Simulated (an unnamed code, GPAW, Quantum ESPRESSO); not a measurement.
# Bands by layer and vacuum level of bilayer T-SnBr2, part 7 of 7

Aim: the bands that angle-resolved photoemission would see on bilayer T-SnBr2, and the vacuum level. Spin–orbit coupling is left out of the bands unless a step names it.

unnamed code, Quantum ESPRESSO 7.5 and GPAW 26.7.0; DFT, LDA, plane-wave PAW, default files, scalar-relativistic (the session's first sound run).

So far. Step 3 (Relaxing the atoms): Moves this large partly reflect the lattice, which isn't this functional's own: the parent crystal stands at -2.1 GPa. Step 4 (Layer-resolved bands, DOS and potential): The largest force component on a free atom is 0.070 eV/Å. The relaxation held a dispersion term that this run leaves out, so the two needn't agree; the term doesn't enter the levels.

**11. Another try**

In this try the input is made faulty on purpose, to show what that does.

This step: DFT, LDA, plane-wave PAW, default files, scalar-relativistic; changed: hamiltonian.hubbard = {"sites": [{"species": "Br", "l": "p", "u_eff": -5.0}]}, scf.max_iter = 75 (unnamed code).

The input, input.yaml:

```yaml
crystal:
  lattice:
    - [4.3298098378, 0.0, 0.0]
    - [-2.1649049189, 3.7497253131, 0.0]
    - [0.0, 0.0, 24.9055074935]
  atoms:
    - { symbol: Br, position: [0.3333333333, 0.6666666667, 0.675628366] }
    - { symbol: Sn, position: [0.0, 0.0, 0.6126205708] }
    - { symbol: Br, position: [0.6666666667, 0.3333333333, 0.5497150145] }
    - { symbol: Br, position: [0.3333333333, 0.6666666667, 0.4502849855] }
    - { symbol: Sn, position: [0.0, 0.0, 0.3873794292] }
    - { symbol: Br, position: [0.6666666667, 0.3333333333, 0.324371634] }
kpoints:
  mp_grid: { grid: [6, 6, 1] }
scf:
  occupations: { method: fermi_dirac, width: 0.02 }
  n_extra_bands: 12
  max_iter: 75
hamiltonian:
  xc: lda
  pseudopotentials: { kind: paw }
  hubbard: { sites: [{ species: Br, l: p, u_eff: -5.0 }] }
output:
  forces: true
  write_potential: true
  volumetric_format: []
  dos:
    projected: true
    de: 0.05
    e_range: [-30, 12]
    method: { smearing: { sigma: 0.12, scheme: gaussian } }
```

On the command line:

```bash
dft run input.yaml --threads 4 --pin off --max-ram 12288MiB --backend cpu --events-out ev --progress --plain --runs-dir out
```

Numbers of over 12 decimals in the logs are rounded to 6 here.

What it wrote:

```text
Br: projections on atomic orbitals take those of the free atom [Ar 3d10] 4s2 4p5, of charge +0.00 (hamiltonian.pseudopotentials.projection_atoms); the dataset's partial waves leave at most 2.8e-6 of an orbital's norm unspanned inside its sphere
Sn: projections on atomic orbitals take those of the free atom [Kr] 4d10 5s2 5p2, of charge +0.00 (hamiltonian.pseudopotentials.projection_atoms); the dataset's partial waves leave at most 5.0e-6 of an orbital's norm unspanned inside its sphere
[...]
Crystal: 6 atoms, lattice volume = 404.356 Å³
Basis set: ecut = 420 eV, 7937 PW (Γ)
Bands: 40, of which v1, the nominal top of the filled ones, is band 28 counted from 1 (27 counted from 0)
Symmetry: 12 space group operations
[...]
k-points: 7 of 36
[...]
SCF iter   9: F=-22545.389808 eV  HF=-22545.389808 eV  |F-HF|=1.67e-8  |Δ(HF+E_count)|=   6.22e-8  Δρ=1.41e-6  dr2=2.43e-8  ethr=1.79e-10  ⟨swp⟩=16.9  Hψ=2426  notcnv=0
SCF 1 converged in 9 iterations: F = -22545.389808 eV  dr2 = 2.43e-8
[...]
SCF converged after 9 iterations
Free energy (F): -22545.389808 eV
[...]
Internal energy: -22545.389808 eV  (E = F + TS)
E sigma→0 (E₀):  -22545.389808 eV
Entropy (-TS):   -0.000000 eV (-0.000 meV/atom)
Fermi energy:    0.391386 eV
[...]
--- Forces (eV/Å), atoms counted from 1 ---
  atom   1  Br     0.00000000     0.00000000     0.08777621
  atom   2  Sn    -0.00000000    -0.00000000     0.03085406
  atom   3  Br    -0.00000000    -0.00000000    -0.12033723
  atom   4  Br    -0.00000000     0.00000000     0.12033723
  atom   5  Sn     0.00000000     0.00000000    -0.03085406
  atom   6  Br     0.00000000    -0.00000000    -0.08777621
  max |Σ_I F_I| component: 1.97e-17 eV/Å
--- Band table (eV; the first three rows and the last of 7) ---
  k-point 0: bands = [... 24 lower, -1.6074, -1.3098, -1.0534, -0.3832, 0.6716, 1.0497, 2.5369, 2.5369, ... 8 higher]
  k-point 1: bands = [... 24 lower, -1.4764, -1.1566, -0.5205, -0.3233, 1.3954, 1.6968, 2.4643, 2.8567, ... 8 higher]
  k-point 2: bands = [... 24 lower, -1.4425, -1.3934, -0.6396, -0.2493, 1.8103, 2.2254, 3.3545, 3.5301, ... 8 higher]
  k-point 6: bands = [... 24 lower, -1.2442, -1.2442, -0.4452, 0.0973, 3.2008, 3.2008, 3.6553, 3.7521, ... 8 higher]
Occupation matrices written to <dir>
```

The job ended after 3.4 s (4 threads of Intel Xeon Platinum 8375C at 2.90GHz (Ice Lake), shared host; peak memory 1 GiB; 12 s of CPU time).

Residual by cycle:

cycle, log10 residual and a bar from the least value:
```
        1       -0.5 ##############################
        2       -1.1 ###########################
        3       -1.3 ###########################
        4       -1.9 ########################
        5       -3.1 ###################
        6       -4.3 ##############
        7       -5.6 ########
        8       -6.8 ###
        9       -7.6
```

The run finished. A setting was moved off its sound value on purpose, so it serves as a test and not as the result.

The fault put into the input: an enormous or negative U (hamiltonian.hubbard).

The two runs compared:

```csv
quantity,this run,sound run,difference
Fermi energy (eV),0.39139,-0.50985,0.901
gap on the k-mesh (eV),0.57423,1.4506,-0.876
"ionisation potential, upper face (eV)",4.6325,6.1862,-1.55
upper vacuum level less the lowest empty level (Kohn–Sham affinity) (eV),4.0582,4.7357,-0.677
"ionisation potential, lower face (eV)",4.6325,6.1862,-1.55
```

The two runs differ clearly in the gap on the k-mesh: 0.574 eV against 1.45 eV.

**12. Results**

```
ionisation potential          : 6.19 eV
electron affinity (Kohn–Sham) : 4.74 eV
```

**Reading.** The valence top of bilayer T-SnBr2 lies 6.19 eV below the vacuum and the lowest empty level 4.74 eV. The gap on the path is indirect, from K to Γ. At 21.2 eV the valence spectrum has its highest listed peaks within 10.8 eV at 0.5 eV (Br 4p) and 2.2 eV (Br 4p). At 1486.7 eV the valence spectrum has its highest listed peaks within 13 eV at 0.5 eV (Br 4p), 2.1 eV (Br 4p) and 6.7 eV (Sn 5s), and the deeper Sn 4d line at 20.8 eV is higher still (without the spin–orbit splitting that a measurement shows). The shell named is the one with most of the intensity, cross sections included, not always the one with most states there. In the main run, from 1486.7 eV towards hard X-rays the Br 4s share grows by 21 points, as its cross section falls more slowly with photon energy than those of the shells it gains on. The plane-wave programs agree on the ionisation potential, upper face to 0.01 eV. Over the 12 levels in this table, those of QE differ from the unnamed code's by 0.001 eV on average and 0.003 eV at most, matching each to the nearest level within 0.3 eV. Over the 12 levels in this table, those of GPAW differ from the unnamed code's by 0.003 eV on average and 0.005 eV at most, matching each to the nearest level within 0.3 eV. The structure comes from a computed Materials Project entry, not from a measurement. The in-plane lattice is the parent's, not this functional's own, and band edges are sensitive to such strain. Semilocal functionals put filled localised shells such as Sn 4d too near the top of the filled states. Spin–orbit coupling is left out, which matters for the heavy atoms here. The affinity uses the Kohn–Sham gap, which is too small, so the true affinity is lower and the true ionisation potential usually higher.

[Logs are printed without paths, hosts, clocks, repeated set-up lines and the standing remarks that a program may print on its own settings, such as how far it seeks lower states.]

[Hosts, paths, dates, database ids (printed as entryN), source tags and the programs' standing remarks are cut or masked in the printed files.]

[Maps of the electrostatic potential energy from the unnamed code leave out the sawtooth potential of an applied field or a dipole correction, so their vacuum need not be flat; work functions include it.]
